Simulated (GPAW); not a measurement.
Records of electronic-structure calculations.

### AlN: optical spectrum from first principles

It takes space group F-43m (No. 216, cubic). Conventional cell: a = 4.368 Å, b = 4.368 Å, c = 4.368 Å, α = 90.00°, β = 90.00°, γ = 90.00°. Al has 4 N at 1.89 Å nearest. Nearest to N lie 4 Al at 1.89 Å. Farther neighbours and most contacts between anions are not listed.

```
method                                                                                           : DFT, LDA, plane-wave PAW (GPAW data sets), scalar-relativistic, RPA, optical limit (and 2 further levels or steps)
program                                                                                          : GPAW 26.7.0
settings of one run                                                                              : response mesh 14×14×14, line width 0.15 eV, local field cutoff 50 eV, cutoff 500 eV, RPA kernel
cost                                                                                             : 3 runs, 26 s in all on 1 thread of Arm Neoverse V1, shared host (the runs of this entry)
notes                                                                                            : Excitons and phonon-assisted transitions are missing; LDA gaps are as a rule too small, which pulls the onset down and ε∞ up. Distinct maxima of Im ε, read by a parabola through the highest points, lie at 7.27 eV (7.6), 7.96 eV (7.6), 10.90 eV (4.8) and 12.50 eV (4.8).
electronic dielectric constant ε∞, mean over x, y and z (by symmetry where fewer were run) (RPA) : 4.48
main peak of Im epsilon, first axis                                                              : 7.27 eV
```

At this level (LDA, RPA) AlN has ε∞ = 4.48 and n = 2.13 at 1550 nm, and Im ε peaks at 7.3 eV. On the mesh the gap is 3.21 eV and the least direct gap 4.17 eV, so on this mesh the band edges lie at different points.

[Machine, clock and banner lines and Python warnings are left out of the logs.]

[Logs are printed without paths, hosts, clocks, repeated set-up lines and the standing remarks that a program may print on its own settings, such as how far it seeks lower states.]

[Hosts, paths, dates, database ids (printed as entryN), source tags and the programs' standing remarks are cut or masked in the printed files.]
